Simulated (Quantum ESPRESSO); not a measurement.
# B K-edge XANES of TiB2 (P6/mmm), part 2 of 2

What does one-electron theory with a core hole give for the B K edge of TiB2 (P6/mmm)?

Quantum ESPRESSO 7.5; X-ray absorption near-edge structure, plane-wave PAW LDA, one-electron final states by a Lanczos continued fraction.

So far. Step 8 (Spectrum with XCH, B atom 2): The total-energy difference is 190.63 eV. One term is added: -5.56 eV, since the hole is spin-paired here and a spin-polarised one costs that much less in the free atom (computed apart). The photon energy is then 185.07 eV. The functional leaves an error in such absolute values: in the free atom LDA prices this hole 2.2 eV below PBE (computed apart), and PBE is itself good to a few eV. Step 12 (Spectrum with FCH, B atom 2): Against the first run the r.m.s.

## Step 13: Reference energy of the supercell

The mesh changes for the next run, so it gets a reference energy of its own.

Input file scf.in:

```
&control
   calculation='scf', prefix='x', pseudo_dir='../pp', outdir='tmp', tprnfor=.true.
/
&system
   ibrav=0, nat=18, ntyp=2, nbnd=66
   ecutwfc=57, ecutrho=560
   occupations='smearing', smearing='mv', degauss=0.015
/
&electrons
   conv_thr=1.8e-07, electron_maxstep=120
   mixing_beta=0.5
/
ATOMIC_SPECIES
Ti 1.0 Ti.lda-spn-kjpaw.UPF
B 1.0 B.lda-n-kjpaw.UPF
CELL_PARAMETERS angstrom
  0.00000000 5.24672831 0.00000000
  -4.54380000 -2.62336415 0.00000000
  0.00000000 0.00000000 6.45680000
ATOMIC_POSITIONS crystal
Ti   0.00000000 0.00000000 0.00000000
Ti   0.33333333 0.66666667 0.00000000
Ti   0.00000000 0.00000000 0.50000000
Ti   0.66666667 0.33333333 0.00000000
Ti   0.33333333 0.66666667 0.50000000
Ti   0.66666667 0.33333333 0.50000000
B    0.00000000 0.66666667 0.25000000
B    0.33333333 0.33333333 0.25000000
B    0.00000000 0.66666667 0.75000000
B    0.66666667 0.00000000 0.25000000
B    0.33333333 0.33333333 0.75000000
B    0.66666667 0.00000000 0.75000000
B    0.33333333 0.00000000 0.25000000
B    0.66666667 0.66666667 0.25000000
B    0.33333333 0.00000000 0.75000000
B    0.00000000 0.33333333 0.25000000
B    0.66666667 0.66666667 0.75000000
B    0.00000000 0.33333333 0.75000000
K_POINTS automatic
1 1 1 0 0 0
```

The run is started by

```console
$ OMP_NUM_THREADS=1 mpirun --oversubscribe --bind-to none -np 4 pw.x -in scf.in > scf.out
```

Run time: 15 s. Hardware: 4 MPI ranks of AMD EPYC 9R14 (Zen 4), shared host; peak memory 0.29 GiB; 58 s of CPU time.

The run finished; it serves as a test, and its numbers are not taken as the result.

## Step 14: Supercell with XCH, B atom 2

This attempt departs from the first core-hole run: k mesh of the field to 1×1×1.

scf.in: that of step 13 with these lines changed.

```diff
@@ -4,3 +4,3 @@
 &system
-   ibrav=0, nat=18, ntyp=2, nbnd=66
+   ibrav=0, nat=18, ntyp=3, nbnd=68
    ecutwfc=57, ecutrho=560
@@ -14,2 +14,3 @@
 Ti 1.0 Ti.lda-spn-kjpaw.UPF
+B0 1.0 B.lda-n-kjpaw-1sch.UPF
 B 1.0 B.lda-n-kjpaw.UPF
@@ -26,3 +27,3 @@
 Ti   0.66666667 0.33333333 0.50000000
-B    0.00000000 0.66666667 0.25000000
+B0   0.00000000 0.66666667 0.25000000
 B    0.33333333 0.33333333 0.25000000
```

Run time: 13 s. Hardware: 4 MPI ranks; peak memory 0.29 GiB.

The run finished. A setting was moved off its sound value on purpose, so it serves as a test and not as the result.

The fault put into the input: the field is made at the zone centre alone.

## Step 15: Spectrum with XCH, B atom 2

Another set-up is tried: k mesh of the field to 1×1×1.

Input file xspectra.in:

```
&input_xspectra
   calculation='xanes_dipole', edge='K'
   prefix='x', outdir='tmp', xiabs=2, xe0=14.8912
   xonly_plot=.false., x_save_file='xanes.sav'
   xniter=3000, xcheck_conv=20, xerror=0.005
   xcoordcrys=.false., xepsilon(1)=1, xepsilon(2)=0, xepsilon(3)=0
/
&plot
   xnepoint=413, xemin=-10, xemax=45, terminator=.true., cut_occ_states=.true.
   xgamma=0.4
/
&pseudos
   filecore='../B.wfc'
/
&cut_occ
   cut_desmooth=0.1, cut_stepl=0.05, cut_stepu=0.05, cut_ierror=1e-5
/
4 4 3 0 0 0
```

The run is started by

```console
$ OMP_NUM_THREADS=1 mpirun --oversubscribe --bind-to none -np 4 xspectra.x -nk 4 -in xspectra.in > xspectra.out
```

Run time: 2.1 min. Hardware: 4 MPI ranks; peak memory 0.31 GiB.

The run finished. A setting was moved off its sound value on purpose, so it serves as a test and not as the result.

The fault put into the input: the field is made at the zone centre alone.

This run also has another mesh (4×4×3 against 7×7×5), so the 14 % r.m.s. difference can't be laid on the changed setting alone. The highest intensity below 16 eV goes from 9.0 eV (1.56) to 9.8 eV (1.78).

| E (eV) | first run | this run |
| --- | --- | --- |
| -2.0 | 0.05 | 0.04 |
| -0.5 | 0.14 | 0.10 |
| 1.0 | 0.70 | 0.57 |
| 2.5 | 1.00 | 0.93 |
| 4.0 | 1.13 | 0.98 |
| 5.5 | 1.16 | 0.97 |
| 7.0 | 1.18 | 1.11 |
| 8.5 | 1.51 | 1.36 |
| 10.0 | 1.38 | 1.72 |
| 11.5 | 1.15 | 1.08 |
| 13.0 | 1.05 | 1.08 |
| 14.5 | 1.01 | 1.11 |
| 16.0 | 1.10 | 1.05 |
| 17.5 | 0.90 | 1.14 |
| 19.0 | 0.24 | 0.41 |
| 20.5 | 0.20 | 0.23 |
| 22.0 | 0.36 | 0.27 |
| 23.5 | 0.44 | 0.39 |
| 25.0 | 0.60 | 0.65 |
| 26.5 | 0.73 | 0.45 |
| 28.0 | 0.82 | 0.82 |
| 29.5 | 0.54 | 0.68 |
| 31.0 | 0.70 | 0.59 |

## Step 16: What the core hole does

Both curves are counted from their own zero, so only the shift of weight within the empty states shows.

| E (eV) | no hole | XCH |
| --- | --- | --- |
| -2.0 | 0.03 | 0.05 |
| -1.0 | 0.05 | 0.09 |
| 0.0 | 0.13 | 0.31 |
| 1.0 | 0.32 | 0.70 |
| 2.0 | 0.52 | 0.92 |
| 3.0 | 0.66 | 0.99 |
| 4.0 | 0.58 | 1.13 |
| 5.0 | 0.49 | 1.00 |
| 6.0 | 0.75 | 1.09 |
| 7.0 | 1.16 | 1.18 |
| 8.0 | 0.90 | 1.48 |
| 9.0 | 0.91 | 1.56 |
| 10.0 | 1.05 | 1.38 |
| 11.0 | 1.32 | 1.03 |
| 12.0 | 0.96 | 1.15 |
| 13.0 | 1.27 | 1.05 |
| 14.0 | 1.17 | 1.05 |
| 15.0 | 1.38 | 1.05 |
| 16.0 | 1.23 | 1.10 |
| 17.0 | 1.42 | 1.17 |
| 18.0 | 2.24 | 0.62 |
| 19.0 | 1.35 | 0.24 |
| 20.0 | 0.48 | 0.18 |
| 21.0 | 0.35 | 0.22 |
| 22.0 | 0.35 | 0.36 |
| 23.0 | 0.39 | 0.40 |
| 24.0 | 0.47 | 0.51 |
| 25.0 | 0.61 | 0.60 |
| 26.0 | 0.58 | 0.63 |
| 27.0 | 0.72 | 0.74 |
| 28.0 | 0.72 | 0.82 |
| 29.0 | 0.96 | 0.69 |
| 30.0 | 0.84 | 0.54 |
| 31.0 | 0.76 | 0.70 |
| 32.0 | 0.96 | 0.68 |

With each curve scaled to its own mean, the area from −2 to 6 eV with the hole is 5.8 against 3.1, and the centre of weight from −1 to 20 eV moves by -2.5 eV: the hole pulls the absorber's empty states down.

## Step 17: Summary of results

```
absorber and edge                               : B K, atom 2 of the ground-state input (counted from 1)
surroundings                                    : 3 B at 1.75 Å (trigonal planar, site symmetry -6m2)
highest intensity below 16 eV                   : 9.0 eV above the zero, height 1.56
photon energy of the zero, with the added terms : 185.1 eV (raw 190.6 eV; LDA puts this hole about 2 eV below PBE, itself good to a few eV)
```

**Reading.** The B K edge of atom 2, with 3 B at 1.75 Å (trigonal planar, site symmetry -6m2), has its highest intensity of the first 16 eV at 9.0 eV above the zero, near 194 eV in photon energy (LDA puts this hole about 2 eV below PBE, itself good to a few eV), 1.6 times the mean level of the first 20 eV (Lorentzian half width 0.4 eV). With each curve scaled to its own mean, the area from −2 to 6 eV with the hole is 5.8 against 3.1, and the centre of weight from −1 to 20 eV moves by -2.5 eV: the hole pulls the absorber's empty states down. Changing the core hole to FCH alters the shape by 9 % r.m.s., a modest effect on the whole. At the B K edge of atom 2 polarisation matters most near 4.3 eV, where the curves differ by 2.2 on this scale. The holes are only 5.2 Å apart, so the shape is probably not converged with cell size; no larger cell was run here. The structure is a published determination, not relaxed.

[Logs are printed without paths, hosts, clocks, repeated set-up lines and the standing remarks that a program may print on its own settings, such as how far it seeks lower states.]

[Hosts, paths, dates, database ids (printed as entryN), source tags and the programs' standing remarks are cut or masked in the printed files.]

[Lists of maxima count a maximum above −3 eV only where it reaches 4 % of the highest in the window and stands out from its surroundings by 2 % of it (1.5 % where it reaches 55 %); shoulders and weaker maxima are passed over, and of the rest the first, up to two pre-edge ones and the few strongest are named.]
